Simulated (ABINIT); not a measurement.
# TlBr (Pm-3m): G0W0 in ABINIT against the screening cutoff in the self-energy, part 2 of 2

Aim: move the screening cutoff in the self-energy of a G0W0 run on TlBr (Pm-3m) over a wide range.

ABINIT 10.8.3; PBE and many-body steps on it, plane waves. Known limits of the many-body steps: not at the basis limit; exchange with frozen shells missing; no spin-orbit coupling; coarse k mesh.

So far. Step 5 (4.2 Ha): The gap on the mesh goes from 1.86 eV to 2.81 eV, a correction of +0.95 eV. Step 6 (6 Ha): Against the run before, the gap moves by +0.069 eV.

**7. 9 Ha**

Level of this step: G0W0 on PBE, plane waves, norm-conserving pseudopotentials (ABINIT).

Input file run.abi:

```
acell 3*1.0 Angstrom
rprim 
  3.980000000000 0.000000000000 0.000000000000
  0.000000000000 3.980000000000 0.000000000000
  0.000000000000 0.000000000000 3.980000000000
ntypat 2
znucl 81 35
natom 2
typat 1 2
xred 
  0.000000000000 0.000000000000 0.000000000000
  0.500000000000 0.500000000000 0.500000000000
pp_dirpath "pseudos"
pseudos "Tl.upf, Br.upf"
ecut 27
ngkpt 4 4 4
nshiftk 1
shiftk 0 0 0
kptopt 1
chksymbreak 0
istwfk *1
occopt 1
irdwfk 1
optdriver 4
nband 575
gwcalctyp 0
ecutsigx 27
symsigma 1
nkptgw 2
kptgw 
  0.5000000000 0.0000000000 0.0000000000
  0.0000000000 0.0000000000 0.0000000000
bdgw 
  8 13
  8 12
ecuteps 9
irdscr 1
ppmodel 1
indata_prefix "in"
outdata_prefix "out"
tmpdata_prefix "tmp"
```

The run is started by

```console
$ OMP_NUM_THREADS=1 mpirun -n 4 abinit run.abi > log
```

The program printed:

```text
.Version 10.8.3 of ABINIT. v10.8.2 released Aug 2026.

 Symmetries : space group Pm -3 m (#221); Bravais cP (primitive cubic)
[... echo of the input left out ...]
== DATASET  1 ==================================================================
-   mpi_nproc: 4, omp_nthreads: 1 (-1 if OMP is not activated)

--- !DatasetInfo
iteration_state: {dtset: 1, }
dimensions: {natom: 2, nkpt: 10, mband: 575, nsppol: 1, nspinor: 1, nspden: 1, mpw: 2897, }
cutoff_energies: {ecut:  27.0, pawecutdg:  -1.0, }
[...]
Band     E0 <VxcDFT>   SigX SigC(E0)      Z dSigC/dE  Sig(E)    E-E0       E
[...]
11   9.211  -8.096  -3.650  -4.125   0.818  -0.222  -7.833   0.263   9.473
       12   9.211  -8.096  -3.650  -4.125   0.818  -0.222  -7.833   0.263   9.473

== END DATASET(S) ==============================================================
================================================================================

 -outvars: echo values of variables after computation  --------
           etotal      0.0000000000E+00
            nband         575
             nkpt          10
          spgroup         221
 [... the other variables as echoed above ...]

 Calculation completed.
```

Wall time 4 min (4 MPI ranks of AMD EPYC 7R13 (Zen 3), shared host); peak memory 3 GiB.

Numbers from this step:

| Property | Result |
| --- | --- |
| G0W0 gap on the points computed | 2.927 eV |
| starting gap on the mesh | 1.863 eV |
| k of the valence top | 0.5, 0, 0 |
| k of the conduction bottom | 0.5, 0, 0 |
| least direct G0W0 gap on the computed points | 2.927 eV |

Against the run before, the gap moves by +0.048 eV.

**8. 12 Ha**

Changes to run.abi since step 7:

```diff
@@ -35,3 +35,3 @@
   8 12
-ecuteps 9
+ecuteps 12
 irdscr 1
```

The program printed:

```text
.Version 10.8.3 of ABINIT. v10.8.2 released Aug 2026.

 Symmetries : space group Pm -3 m (#221); Bravais cP (primitive cubic)
[... echo of the input left out ...]
== DATASET  1 ==================================================================
-   mpi_nproc: 4, omp_nthreads: 1 (-1 if OMP is not activated)

--- !DatasetInfo
iteration_state: {dtset: 1, }
dimensions: {natom: 2, nkpt: 10, mband: 575, nsppol: 1, nspinor: 1, nspden: 1, mpw: 2897, }
cutoff_energies: {ecut:  27.0, pawecutdg:  -1.0, }
[...]
Band     E0 <VxcDFT>   SigX SigC(E0)      Z dSigC/dE  Sig(E)    E-E0       E
[...]
11   9.211  -8.096  -3.650  -4.126   0.818  -0.222  -7.834   0.262   9.472
       12   9.211  -8.096  -3.650  -4.126   0.818  -0.222  -7.834   0.262   9.472

== END DATASET(S) ==============================================================
================================================================================

 -outvars: echo values of variables after computation  --------
           etotal      0.0000000000E+00
            nband         575
             nkpt          10
          spgroup         221
 [... the other variables as echoed above ...]

 Calculation completed.
```

Run time: 10 min. Hardware: 4 MPI ranks; peak memory 4.8 GiB.

Numbers from this step:

| Item | Value |
| --- | --- |
| G0W0 gap on the points computed | 2.945 eV |
| starting gap on the mesh | 1.863 eV |
| k of the valence top | 0.5, 0, 0 |
| k of the conduction bottom | 0.5, 0, 0 |
| least direct G0W0 gap on the computed points | 2.945 eV |

Against the run before, the gap moves by +0.018 eV.

**9. Side by side**

Times are wall times on 4 MPI ranks of AMD EPYC 7R13 (Zen 3), shared host, good to a factor of about two. A run's time includes the screening step that it read.

```
   run   mesh  bands  screening cutoff (eV)  DFT gap (eV)  gap on the mesh (eV)  direct (eV)  ε∞ used     time
1.2 Ha  4×4×4    575                   32.7         1.863                 2.397        2.397     6.53    7 min
2.4 Ha  4×4×4    575                   65.3         1.863                 2.678        2.678     6.53  7.1 min
4.2 Ha  4×4×4    575                  114.3         1.863                 2.810        2.810     6.53  7.4 min
  6 Ha  4×4×4    575                  163.3         1.863                 2.879        2.879     6.53  8.3 min
  9 Ha  4×4×4    575                  244.9         1.863                 2.927        2.927     6.53   11 min
 12 Ha  4×4×4    575                  326.5         1.863                 2.945        2.945     6.53   17 min
```

**10. What came out**

| Item | Value |
| --- | --- |
| 1.2 Ha | 2.397 eV |
| 2.4 Ha | 2.678 eV |
| 4.2 Ha | 2.810 eV |
| 6 Ha | 2.879 eV |
| 9 Ha | 2.927 eV |
| 12 Ha | 2.945 eV |
| known limits | not at the basis limit; exchange with frozen shells missing; no spin-orbit coupling; coarse k mesh |

What this shows: The setting moved: screening cutoff in the self-energy. From 1.2 Ha to 12 Ha the gap moves by +0.55 eV, for 2.5 times the time. The last step still moves it by +0.018 eV. Bands and screening cutoff are coupled, so a series along one setting does not show full convergence. Bands and cutoff are finite, so the gap is not at the basis limit. The miss can reach some tenths of an eV and take either sign; the mesh is an error of its own. In the G0W0 runs levels were corrected at 2 k points alone, so a gap called «on the mesh» is the least over those, and an edge elsewhere would be missed. The 4×4×4 mesh is coarse for this cell, which bears on the long-range parts of exchange and screening. Where an edge is built on 6p states of lead, bismuth or thallium, scalar-relativistic gaps usually stand too wide, by a few tenths to over one eV. The norm-conserving file of at least one element keeps a d shell over frozen s and p shells of the same row. Exchange with those shells is missing from the self-energy, an error of 0.3 to 0.9 eV in cases checked, whose sign depends on which edge lies on those atoms. The many-body steps are scalar-relativistic: spin-orbit coupling is not in them.

[Paths, hosts, dates, memory and timing lines, banners, echoed tables and standing remarks are left out of the program output.]

[Logs are printed without paths, hosts, clocks, repeated set-up lines and the standing remarks that a program may print on its own settings, such as how far it seeks lower states.]

[Runs of the session that timed out or met a known fault of the program may be left out.]

[Hosts, paths, dates, database ids (printed as entryN), source tags and the programs' standing remarks are cut or masked in the printed files.]

[G0W0 gaps are taken among the corrected bands and points alone; a level outside them can change the order at an edge.]

[Where the unnamed code stands beside ABINIT at settings called matched, ABINIT's density can come from a denser mesh and the files from another edition; pairs whose starting gaps differed by over 0.03 eV were left out, so agreement reads better than it is.]
